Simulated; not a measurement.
**Charge state +3 of V_N in Li9S3N (Pm-3m)**

Wanted: the geometry of V_N at charge +3 in Li9S3N (Pm-3m), and the states that it brings. We take a cell of 104 host atoms with 1 N taken out.

Method: plane-wave PAW DFT, PBEsol and LDA; relaxation and single points of a defect supercell at fixed charge in a uniform background.

## Step 1: Set-up

The cell holds 103 atoms: 72 Li, 24 S and 7 N. Its edges and angles: a = 10.909 Å, b = 10.909 Å, c = 10.909 Å, α = 90.0°, β = 90.0°, γ = 90.0°. It derives from Li9S3N (space group Pm-3m). Nearest the centre at fractional (0.500, 0.500, 0.500): Li60 at 2.05 Å, Li3 at 2.05 Å, Li19 at 2.05 Å, Li44 at 2.05 Å, Li93 at 2.05 Å, Li87 at 2.05 Å, Li27 at 2.05 Å, Li69 at 2.05 Å. The cell carries charge +3.

The host's dielectric constants go in as inputs: 4.54 for the electrons alone, 11.18 with the ions, from a response run on this crystal (DFPT, PBEsol) at that run's own cell.

The cell's shortest repeat is 10.9 Å.

The run is spin-polarised, with the moment locked to 2 μB.

## Step 2: Relaxing the atoms, PBEsol

Random displacements of about 0.05 Å break the site symmetry at the start, so that the relaxation can reach a distorted minimum if there is one. Forces are taken at one point at (¼, ¼, ¼). The cell holds 3 electrons fewer than the neutral one, with a uniform background that keeps it neutral on the whole. The moment is locked at 2 μB to get this spin state; other moments, where tried, are runs of their own.

Input file qp3_M2.relax/input.yaml:

```yaml
crystal:
  lattice:
    - [10.90945604, 0.0, 0.0]
    - [0.0, 10.90945604, 0.0]
    - [0.0, 0.0, 10.90945604]
  atoms:
    - { symbol: Li, position: [0.39151863, 0.10848137, 0.39151863] }
    - { symbol: Li, position: [0.10848137, 0.10848137, 0.10848137] }
    - { symbol: Li, position: [0.39151863, 0.39151863, 0.39151863] }
    - { symbol: Li, position: [0.10848137, 0.39151863, 0.10848137] }
    - { symbol: Li, position: [0.39151863, 0.10848137, 0.10848137] }
    - { symbol: Li, position: [0.39151863, 0.39151863, 0.10848137] }
    - { symbol: Li, position: [0.25, 0.25, 0.25] }
    - { symbol: Li, position: [0.10848137, 0.39151863, 0.39151863] }
    - { symbol: Li, position: [0.10848137, 0.10848137, 0.39151863] }
    - { symbol: S, position: [0.25, 0.25, 0.0] }
    - { symbol: S, position: [0.0, 0.25, 0.25] }
    - { symbol: S, position: [0.25, 0.0, 0.25] }
    - { symbol: "N", position: [0.0, 0.0, 0.0] }
    - { symbol: Li, position: [0.39151863, 0.10848137, 0.89151863] }
    - { symbol: Li, position: [0.10848137, 0.10848137, 0.60848137] }
    - { symbol: Li, position: [0.39151863, 0.39151863, 0.89151863] }
    - { symbol: Li, position: [0.10848137, 0.39151863, 0.60848137] }
    - { symbol: Li, position: [0.39151863, 0.10848137, 0.60848137] }
    - { symbol: Li, position: [0.39151863, 0.39151863, 0.60848137] }
    - { symbol: Li, position: [0.25, 0.25, 0.75] }
    - { symbol: Li, position: [0.10848137, 0.39151863, 0.89151863] }
    - { symbol: Li, position: [0.10848137, 0.10848137, 0.89151863] }
    - { symbol: S, position: [0.25, 0.25, 0.5] }
    - { symbol: S, position: [0.0, 0.25, 0.75] }
    - { symbol: S, position: [0.25, 0.0, 0.75] }
    - { symbol: "N", position: [0.0, 0.0, 0.5] }
    - { symbol: Li, position: [0.39151863, 0.60848137, 0.39151863] }
    - { symbol: Li, position: [0.10848137, 0.60848137, 0.10848137] }
    - { symbol: Li, position: [0.39151863, 0.89151863, 0.39151863] }
    - { symbol: Li, position: [0.10848137, 0.89151863, 0.10848137] }
    - { symbol: Li, position: [0.39151863, 0.60848137, 0.10848137] }
    - { symbol: Li, position: [0.39151863, 0.89151863, 0.10848137] }
    - { symbol: Li, position: [0.25, 0.75, 0.25] }
    - { symbol: Li, position: [0.10848137, 0.89151863, 0.39151863] }
    - { symbol: Li, position: [0.10848137, 0.60848137, 0.39151863] }
    - { symbol: S, position: [0.25, 0.75, 0.0] }
    - { symbol: S, position: [0.0, 0.75, 0.25] }
    - { symbol: S, position: [0.25, 0.5, 0.25] }
    - { symbol: "N", position: [0.0, 0.5, 0.0] }
    - { symbol: Li, position: [0.39151863, 0.60848137, 0.89151863] }
    - { symbol: Li, position: [0.10848137, 0.60848137, 0.60848137] }
    - { symbol: Li, position: [0.39151863, 0.89151863, 0.89151863] }
    - { symbol: Li, position: [0.10848137, 0.89151863, 0.60848137] }
    - { symbol: Li, position: [0.39151863, 0.60848137, 0.60848137] }
    - { symbol: Li, position: [0.39151863, 0.89151863, 0.60848137] }
    - { symbol: Li, position: [0.25, 0.75, 0.75] }
    - { symbol: Li, position: [0.10848137, 0.89151863, 0.89151863] }
    - { symbol: Li, position: [0.10848137, 0.60848137, 0.89151863] }
    - { symbol: S, position: [0.25, 0.75, 0.5] }
    - { symbol: S, position: [0.0, 0.75, 0.75] }
    - { symbol: S, position: [0.25, 0.5, 0.75] }
    - { symbol: "N", position: [0.0, 0.5, 0.5] }
    - { symbol: Li, position: [0.89151863, 0.10848137, 0.39151863] }
    - { symbol: Li, position: [0.60848137, 0.10848137, 0.10848137] }
    - { symbol: Li, position: [0.89151863, 0.39151863, 0.39151863] }
    - { symbol: Li, position: [0.60848137, 0.39151863, 0.10848137] }
    - { symbol: Li, position: [0.89151863, 0.10848137, 0.10848137] }
    - { symbol: Li, position: [0.89151863, 0.39151863, 0.10848137] }
    - { symbol: Li, position: [0.75, 0.25, 0.25] }
    - { symbol: Li, position: [0.60848137, 0.39151863, 0.39151863] }
    - { symbol: Li, position: [0.60848137, 0.10848137, 0.39151863] }
    - { symbol: S, position: [0.75, 0.25, 0.0] }
    - { symbol: S, position: [0.5, 0.25, 0.25] }
    - { symbol: S, position: [0.75, 0.0, 0.25] }
    - { symbol: "N", position: [0.5, 0.0, 0.0] }
    - { symbol: Li, position: [0.89151863, 0.10848137, 0.89151863] }
    - { symbol: Li, position: [0.60848137, 0.10848137, 0.60848137] }
    - { symbol: Li, position: [0.89151863, 0.39151863, 0.89151863] }
    - { symbol: Li, position: [0.60848137, 0.39151863, 0.60848137] }
    - { symbol: Li, position: [0.89151863, 0.10848137, 0.60848137] }
    - { symbol: Li, position: [0.89151863, 0.39151863, 0.60848137] }
    - { symbol: Li, position: [0.75, 0.25, 0.75] }
    - { symbol: Li, position: [0.60848137, 0.39151863, 0.89151863] }
    - { symbol: Li, position: [0.60848137, 0.10848137, 0.89151863] }
    - { symbol: S, position: [0.75, 0.25, 0.5] }
    - { symbol: S, position: [0.5, 0.25, 0.75] }
    - { symbol: S, position: [0.75, 0.0, 0.75] }
    - { symbol: "N", position: [0.5, 0.0, 0.5] }
    - { symbol: Li, position: [0.89151863, 0.60848137, 0.39151863] }
    - { symbol: Li, position: [0.60848137, 0.60848137, 0.10848137] }
    - { symbol: Li, position: [0.89151863, 0.89151863, 0.39151863] }
    - { symbol: Li, position: [0.60848137, 0.89151863, 0.10848137] }
    - { symbol: Li, position: [0.89151863, 0.60848137, 0.10848137] }
    - { symbol: Li, position: [0.89151863, 0.89151863, 0.10848137] }
    - { symbol: Li, position: [0.75, 0.75, 0.25] }
    - { symbol: Li, position: [0.60848137, 0.89151863, 0.39151863] }
    - { symbol: Li, position: [0.60848137, 0.60848137, 0.39151863] }
    - { symbol: S, position: [0.75, 0.75, 0.0] }
    - { symbol: S, position: [0.5, 0.75, 0.25] }
    - { symbol: S, position: [0.75, 0.5, 0.25] }
    - { symbol: "N", position: [0.5, 0.5, 0.0] }
    - { symbol: Li, position: [0.89151863, 0.60848137, 0.89151863] }
    - { symbol: Li, position: [0.60848137, 0.60848137, 0.60848137] }
    - { symbol: Li, position: [0.89151863, 0.89151863, 0.89151863] }
    - { symbol: Li, position: [0.60848137, 0.89151863, 0.60848137] }
    - { symbol: Li, position: [0.89151863, 0.60848137, 0.60848137] }
    - { symbol: Li, position: [0.89151863, 0.89151863, 0.60848137] }
    - { symbol: Li, position: [0.75, 0.75, 0.75] }
    - { symbol: Li, position: [0.60848137, 0.89151863, 0.89151863] }
    - { symbol: Li, position: [0.60848137, 0.60848137, 0.89151863] }
    - { symbol: S, position: [0.75, 0.75, 0.5] }
    - { symbol: S, position: [0.5, 0.75, 0.75] }
    - { symbol: S, position: [0.75, 0.5, 0.75] }
  host:
    repeats: [2, 2, 2]
    atoms:
      - { symbol: Li, position: [0.78303726, 0.21696274, 0.78303726] }
      - { symbol: Li, position: [0.21696274, 0.21696274, 0.21696274] }
      # ... 11 more atoms of the perfect host
total_charge: 3
basis:
  ecutwfc: 420
  xc_grid: 2
hamiltonian:
  xc: pbesol
kpoints:
  mp_grid: { grid: [1, 1, 1], shift: [0.25, 0.25, 0.25] }
magnetization:
  spin_polarized: true
  initial_magnetization: 2
  spin_locking: { lock_magnetization: hard }
scf:
  occupations: { method: fixed }
  max_iter: 100
output:
  forces: true
  charged_corrections:
    epsilon: 4.54
    static_epsilon: 11.18
    defect_position: [0.5, 0.5, 0.5]
relax:
  f_tol: 0.02
  max_steps: 80
  random_displacement: { amplitude: 0.05, seed: 5075 }
checkpoint:
  write: "../qp3_M2.relax.run"
  compress: false
  write_wavefunctions: true
  write_every: 100000
```

On the command line:

```console
$ dft run input.yaml --threads 4 --pin off --max-ram 7536MiB --backend cpu --events-out ev --progress --plain --runs-dir out
```

Numbers of over 12 decimals in the logs are rounded to 6 here.

Log:

```text
[... repeated set-up lines and file paths are left out, and long positions are rounded to six places ...]
Engine: dft, x86_64-unknown-linux-gnu
Pseudopotentials: kind: paw
Pseudopotential: Li, paw, valence charge 3, recommended cutoff 420 eV (normal), Li.paw
Pseudopotential: S, paw, valence charge 6, recommended cutoff 420 eV (normal), S.paw
Pseudopotential: N, paw, valence charge 5, recommended cutoff 420 eV (normal), N.paw
Functional definition: PBEsol
  exchange = pbesol_x
  correlation = pbesol_c
Crystal: 103 atoms, lattice volume = 1298.402 Å³
Basis set: ecut = 420 eV, 25413 PW (Γ), exchange–correlation on 150×150×150 points (8 copies of the dense FFT grid, shifted against one another)
Bands: 300, of which v1, the nominal top of the filled ones, is band 196 counted from 1 (195 counted from 0)
Symmetry: 1 space group operations
k-points: 1
Non-local potential: Li, projectors of the file, l = 0: 3, l = 1: 2, l = 2: 1
Non-local potential: S, projectors of the file, l = 0: 2, l = 1: 2, l = 2: 2
Non-local potential: N, projectors of the file, l = 0: 2, l = 1: 2, l = 2: 1
PAW form: soft (Blöchl's): semilocal exchange-correlation on the pseudo side does not see the compensation charge
PAW frozen core: S, regenerated for the run's functional, and the local potential with it (the file was generated under x = pbe(κ = 0.804, μ = 0.219515), c = pbe(β = 0.066725))
PAW frozen core: N, regenerated for the run's functional, and the local potential with it (the file was generated under x = pbe(κ = 0.804, μ = 0.219515), c = pbe(β = 0.066725))
PAW one-centre angular grid: Li, 110 points (default); XC on 64 Gauss nodes
PAW one-centre angular grid: S, 110 points (default); XC on 64 Gauss nodes
PAW one-centre angular grid: N, 110 points (default); XC on 64 Gauss nodes
Initial density: superposition of atomic densities (chi_scale 0.1, normalization cell, long waves kept (reshape's long-wave potential 0.34 eV rms))
Starting moments: Σ|m| = 2 μB on 103 of 103 sites
Initial wavefunctions: pseudopotential atomic-orbital guess
Functional: x = pbesol(κ = 0.804, μ = 0.123457), c = pbesol(β = 0.046)
SCF iter   1: F=—  HF=-38636.027404 eV  |F-HF|=—  |Δ(HF+E_count)|=         —  Δρ=2.38e-2 (↑2.11e-2 ↓2.38e-2)  dr2=5.50e1  dr2_m=9.07e-2  M=2.000 μB ∫|m|=2.006 μB  β_m=0.30  ethr=3.10e-3  ⟨swp⟩=5.0  Hψ=1814  notcnv=0  defer=196
preconditioner: auto → Resta (q_TF=auto, 2.235 Å⁻¹)  ε∞=3.2  [insulator: Δε(μ)=0.027 eV  Ē_g=10.865 eV  n_scr=250 (ndim 8)  ℏωp=16.2 eV  f_vac=0.000  ε∞_Penn≈3.2]
spin=Collinear: Resta preconditioning applied to the charge; magnetization (m = ρ↑ − ρ↓) channel mixes plain (no charge-response kernel on spin).
SCF iter   2: F=—  HF=-38625.298201 eV  |F-HF|=—  |Δ(HF+E_count)|=    1.07e1  Δρ=1.37e-2 (↑1.20e-2 ↓1.37e-2)  dr2=1.39e1  dr2_m=5.23e-2  M=2.000 μB ∫|m|=2.010 μB  β_m=0.41  ethr=3.10e-3  ⟨swp⟩=2.0  Hψ=871  notcnv=0  defer=201
SCF iter   3: F=—  HF=-38622.388826 eV  |F-HF|=—  |Δ(HF+E_count)|=    2.91e0  Δρ=8.84e-3 (↑6.70e-3 ↓8.84e-3)  dr2=3.49e0  dr2_m=6.65e-2  M=2.000 μB ∫|m|=2.057 μB  β_m=0.58  ethr=3.10e-3  ⟨swp⟩=2.0  Hψ=451  notcnv=0  defer=203
SCF iter   4: F=—  HF=-38623.418489 eV  |F-HF|=—  |Δ(HF+E_count)|=    1.03e0  Δρ=2.05e-2 (↑5.03e-3 ↓2.05e-2)  dr2=2.14e1  dr2_m=8.63e-1  M=2.000 μB ∫|m|=2.290 μB  β_m=0.41  ethr=8.90e-4  ⟨swp⟩=2.5  Hψ=848  notcnv=0  defer=203  recentre
SCF iter   5: F=—  HF=-38621.970095 eV  |F-HF|=—  |Δ(HF+E_count)|=    1.45e0  Δρ=8.97e-3 (↑2.28e-3 ↓8.97e-3)  dr2=4.69e0  dr2_m=1.98e-1  M=2.000 μB ∫|m|=2.205 μB  β_m=0.37  ethr=8.90e-4  ⟨swp⟩=2.0  Hψ=836  notcnv=0  defer=203
SCF iter   6: F=—  HF=-38621.776900 eV  |F-HF|=—  |Δ(HF+E_count)|=   1.93e-1  Δρ=4.70e-3 (↑1.66e-3 ↓4.70e-3)  dr2=9.48e-1  dr2_m=5.50e-2  M=2.000 μB ∫|m|=2.133 μB  β_m=0.36  ethr=8.90e-4  ⟨swp⟩=1.0  Hψ=616  notcnv=0  defer=196
SCF iter   7: F=—  HF=-38621.812689 eV  |F-HF|=—  |Δ(HF+E_count)|=   3.58e-2  Δρ=6.00e-3 (↑1.00e-3 ↓6.00e-3)  dr2=1.41e0  dr2_m=9.08e-2  M=2.000 μB ∫|m|=2.177 μB  β_m=0.26  ethr=2.42e-4  ⟨swp⟩=2.0  Hψ=597  notcnv=0  defer=198
SCF iter   8: F=—  HF=-38621.754997 eV  |F-HF|=—  |Δ(HF+E_count)|=   5.77e-2  Δρ=2.90e-3 (↑7.83e-4 ↓2.90e-3)  dr2=2.55e-1  dr2_m=2.28e-2  M=2.000 μB ∫|m|=2.135 μB  β_m=0.33  ethr=2.42e-4  ⟨swp⟩=2.0  Hψ=407  notcnv=0  defer=196
SCF iter   9: F=—  HF=-38621.749352 eV  |F-HF|=—  |Δ(HF+E_count)|=   5.65e-3  Δρ=1.87e-3 (↑6.27e-4 ↓1.87e-3)  dr2=1.20e-1  dr2_m=9.78e-3  M=2.000 μB ∫|m|=2.130 μB  β_m=0.42  ethr=6.52e-5  ⟨swp⟩=1.5  Hψ=524  notcnv=0  defer=196
SCF iter  10: F=—  HF=-38621.760062 eV  |F-HF|=—  |Δ(HF+E_count)|=   1.07e-2  Δρ=2.99e-3 (↑2.86e-4 ↓2.99e-3)  dr2=3.31e-1  dr2_m=2.46e-2  M=2.000 μB ∫|m|=2.157 μB  β_m=0.39  ethr=3.05e-5  ⟨swp⟩=2.0  Hψ=529  notcnv=0  defer=203  recentre
SCF iter  11: F=—  HF=-38621.754799 eV  |F-HF|=—  |Δ(HF+E_count)|=   5.26e-3  Δρ=1.65e-3 (↑4.51e-4 ↓1.65e-3)  dr2=1.09e-1  dr2_m=6.77e-3  M=2.000 μB ∫|m|=2.138 μB  β_m=0.28  ethr=3.05e-5  ⟨swp⟩=2.0  Hψ=610  notcnv=0  defer=199
SCF iter  12: F=—  HF=-38621.752734 eV  |F-HF|=—  |Δ(HF+E_count)|=   2.07e-3  Δρ=1.05e-3 (↑1.47e-4 ↓1.05e-3)  dr2=3.17e-2  dr2_m=3.35e-3  M=2.000 μB ∫|m|=2.145 μB  β_m=0.31  ethr=2.79e-5  ⟨swp⟩=2.0  Hψ=418  notcnv=0  defer=197
[...]
relax step   1: F+E_penalty+E_count = -38621.75192661 eV  Δ(F+E_penalty+E_count) = +0.000e0 eV  max|allowed force component| = 9.451e-1 eV/Å  Δτ_max = 0.0000 Å  (28 SCF iters, dr2 threshold 1.00e-5 eV, accepted)
[...]
relax step   2: F+E_penalty+E_count = -38623.52990641 eV  Δ(F+E_penalty+E_count) = -1.778e0 eV  max|allowed force component| = 5.038e-1 eV/Å  Δτ_max = 0.1975 Å  (24 SCF iters, dr2 threshold 5.58e-5 eV, accepted)
relax step   3: F+E_penalty+E_count = -38624.08220099 eV  Δ(F+E_penalty+E_count) = -5.523e-1 eV  max|allowed force component| = 2.807e-1 eV/Å  Δτ_max = 0.1951 Å  (17 SCF iters, dr2 threshold 1.59e-5 eV, accepted)
relax step   4: F+E_penalty+E_count = -38624.26854108 eV  Δ(F+E_penalty+E_count) = -1.863e-1 eV  max|allowed force component| = 4.774e-2 eV/Å  Δτ_max = 0.1047 Å  (20 SCF iters, dr2 threshold 2.24e-5 eV, accepted)
relax step   5: F+E_penalty+E_count = -38624.25599599 eV  Δ(F+E_penalty+E_count) = +1.255e-2 eV  max|allowed force component| = 9.068e-2 eV/Å  Δτ_max = 0.0295 Å  (19 SCF iters, rejected (line search))
[...]
relax step   6: F+E_penalty+E_count = -38624.27502094 eV  Δ(F+E_penalty+E_count) = -6.480e-3 eV  max|allowed force component| = 5.971e-3 eV/Å  Δτ_max = 0.0110 Å  (20 SCF iters, accepted)
NSCF: frozen V_eff on 1 k-points
the band table was solved once a step of the walk had ended and its energy, with any forces and stress, was formed, with the checks that follow a solve (2868 applications of the Hamiltonian). They found nothing against the state; [...]
SCF converged after 20 iterations
Stability checked in part: among states of this total moment the steps that led to this state did not find it unstable. No probe was made; neither looks for a lower state of another moment (fixed_total_moment; see scf.lower_state_search)
Magnetization: 2.0000 μB (197.0000 up, 195.0000 down)
Absolute magnetization: 2.1204 μB (∫|ρ↑−ρ↓|, with the PAW one-centre terms)
Spin contamination: 0.0052 ħ² per cell (⟨S²⟩ above its minimum at these occupations)
Per-site moments (μB) at R_I (Å): [(0.00161768, 0.849050), (-0.000148278, 0.835581), (0.020640, 0.971184), [... 100 left out ...]
Free energy (F): -38624.275021 eV
Harris-Foulkes:  -38624.275021 eV  (|F-HF|=2.36e-9)
Internal energy: -38624.275021 eV  (E = F + TS)
E sigma→0 (E₀):  -38624.275021 eV
Fermi energy:    3.657113 (↑ 3.720470, ↓ 3.576023) eV
--- Per-component energies (eV) ---
  E_band       = -5965.652787
  E_kinetic    = 5098.859006
  E_local      = -12900.317862  (includes V_loc(G=0)·N_el)
  E_nonlocal   = -1381.900525
  E_hartree    = 3985.693526
  E_xc         = -3516.834075
  E_vxc        = -3660.182842  (∫ρ·V_xc dr)
  E_paw        = -16288.249921  (= ΣΔE_a)
  E_vpaw       = -1093.499568  (= ΣTr[D̂ρ^β])
  E_aug_tail   = 0.001973  (compensation charges beyond the density's cutoff)
  E_ewald      = -13623.210618
  E_core_change = 1.683475  (= ΣΔE_core)
  E_smearing   = -0.000000  (= −TS)
  E_closure    = 0.000000  (closes the sum)
  E_deformation_potential = 41.877336  (in the stress; not in F)
  Σ components = -38624.275021   (vs F -38624.275021, Δ=0.00e0)
--- Forces (eV/Å), atoms counted from 1 ---
  atom   1  Li    -0.00299545     0.00114078    -0.00135980
  atom   2  Li     0.00364525    -0.00155665    -0.00125522
  atom   3  Li     0.00054160     0.00164151     0.00279277
  [... 15 atoms left out ...]
  atom  19  Li     0.00051695     0.00440573    -0.00410478
  [... 7 atoms left out ...]
  atom  27  Li     0.00074844    -0.00597129     0.00392942
  [... 16 atoms left out ...]
  atom  44  Li     0.00374333    -0.00255835    -0.00302041
  [... 6 atoms left out ...]
  atom  51  S      0.00184750     0.00112520    -0.00242156
  [... 8 atoms left out ...]
  atom  60  Li    -0.00390839     0.00421297     0.00188699
  [... 8 atoms left out ...]
  atom  69  Li    -0.00082007     0.00558707    -0.00321849
  [... 17 atoms left out ...]
  atom  87  Li    -0.00001494    -0.00266942     0.00378649
  [... 5 atoms left out ...]
  atom  93  Li    -0.00040937    -0.00358584    -0.00401854
  [... 9 atoms left out ...]
  atom 103  S     -0.00283563    -0.00079984    -0.00327628
  max |Σ_I F_I| component: 2.06e-6 eV/Å
--- Charged-cell corrections in eV (Makov–Payne, q = +3.000 e, ε = 11.180) ---
  F (periodic)     = -38624.275021  (uncorrected; the corrections below are reported, never added to it)
  E_corr1          = +1.507385  (monopole, q²α_M/2εL)
  F Makov-Payne    = -38622.767636  (F + E_corr1; no measured alignment; for a localised charge, not one spread in a band: unchecked)
  no potential alignment in this run, which stands beside a crystal: run the host's input off dft write-host-input, and read the two finished runs by dft place-levels (neither reads a slab, a wire or a sheet, whose cell leaves a vacuum)
--- Band table (eV) ---
  k-point 0 ↑: bands = ["-41.4771", "-41.4758", "-41.4749", "-41.4732", [... 292 left out ...] "11.6068", "11.7105", "11.7178", "11.8478"]
  k-point 0 ↓: bands = ["-41.4764", "-41.4751", "-41.4743", "-41.4726", [... 292 left out ...] "11.7022", "11.7264", "11.7300", "11.8746"]
--- Relaxed structure (6 steps of the walk, 5 accepted, 0 SCFs on fresh bases) ---
  F+E_penalty+E_count = -38624.27502094 eV   max|allowed force component| = 5.971e-3 eV/Å
  atoms:
    - { symbol: Li, position: [0.389652, 0.107448, 0.390874] }
    - { symbol: Li, position: [0.106795, 0.106974, 0.107001] }
    - { symbol: Li, position: [0.373842, 0.373569, 0.373429] }
    [... 15 atoms left out ...]
    - { symbol: Li, position: [0.373855, 0.373491, 0.626042] }
    [... 7 atoms left out ...]
    - { symbol: Li, position: [0.373955, 0.626091, 0.373479] }
    [... 16 atoms left out ...]
    - { symbol: Li, position: [0.373633, 0.625601, 0.625696] }
    [... 6 atoms left out ...]
    - { symbol: S, position: [0.249757, 0.499699, 0.749842] }
    [... 8 atoms left out ...]
    - { symbol: Li, position: [0.626218, 0.373641, 0.373587] }
    [... 8 atoms left out ...]
    - { symbol: Li, position: [0.625749, 0.373301, 0.625797] }
    [... 17 atoms left out ...]
    - { symbol: Li, position: [0.625819, 0.625735, 0.373255] }
    [... 5 atoms left out ...]
    - { symbol: Li, position: [0.625988, 0.625891, 0.625895] }
    [... 9 atoms left out ...]
    - { symbol: S, position: [0.750037, 0.499705, 0.749758] }
```

Elapsed: 3.2 min, on 4 threads of Intel Xeon 6975P-C (Granite Rapids), shared host; peak memory 4.1 GiB.

Step by step:

```tsv
step	energy less that of the first step (eV)	largest force component (eV/Å)
1	0.0000	0.9451
2	-1.7780	0.5038
3	-2.3303	0.2807
4	-2.5166	0.0477
5	-2.5041	0.0907
6	-2.5231	0.0060
```

Relaxation step 5 was tried and not accepted.

The atoms that moved most (Å, from the sites as typed, ahead of the random displacement, the mean shift of all atoms taken out):

```tsv
atom	dx	dy	dz	length
Li19	-0.192	-0.193	0.195	0.335
Li93	0.192	0.194	0.194	0.335
Li27	-0.190	0.196	-0.193	0.334
Li60	0.195	-0.191	-0.192	0.334
Li87	0.190	0.192	-0.195	0.333
Li69	0.190	-0.195	0.193	0.333
Li3	-0.192	-0.192	-0.193	0.333
Li44	-0.194	0.190	0.192	0.333
```

The largest force component ends at 0.0060 eV/Å, within the tolerance of 0.02 eV/Å. The energy fell by 2.52 eV, counted from the randomly displaced start.

The atoms nearest to the centre after the run:

```tsv
atom	distance (Å)
Li44	2.379
Li93	2.379
Li69	2.382
Li87	2.383
Li27	2.385
Li19	2.385
Li60	2.387
Li3	2.388
```

(Part 1 of 3 ends here.)

[Logs are printed without paths, hosts, clocks, repeated set-up lines and the standing remarks that a program may print on its own settings, such as how far it seeks lower states.]

[Hosts, paths, dates, database ids (printed as entryN), source tags and the programs' standing remarks are cut or masked in the printed files.]

[A defect's name tells the site on which it was built; relaxed atoms can leave that site.]

[For some hosts the program warned that the k-mesh of the response run may be too coarse for force constants and the static dielectric constant; such warnings are not shown here.]
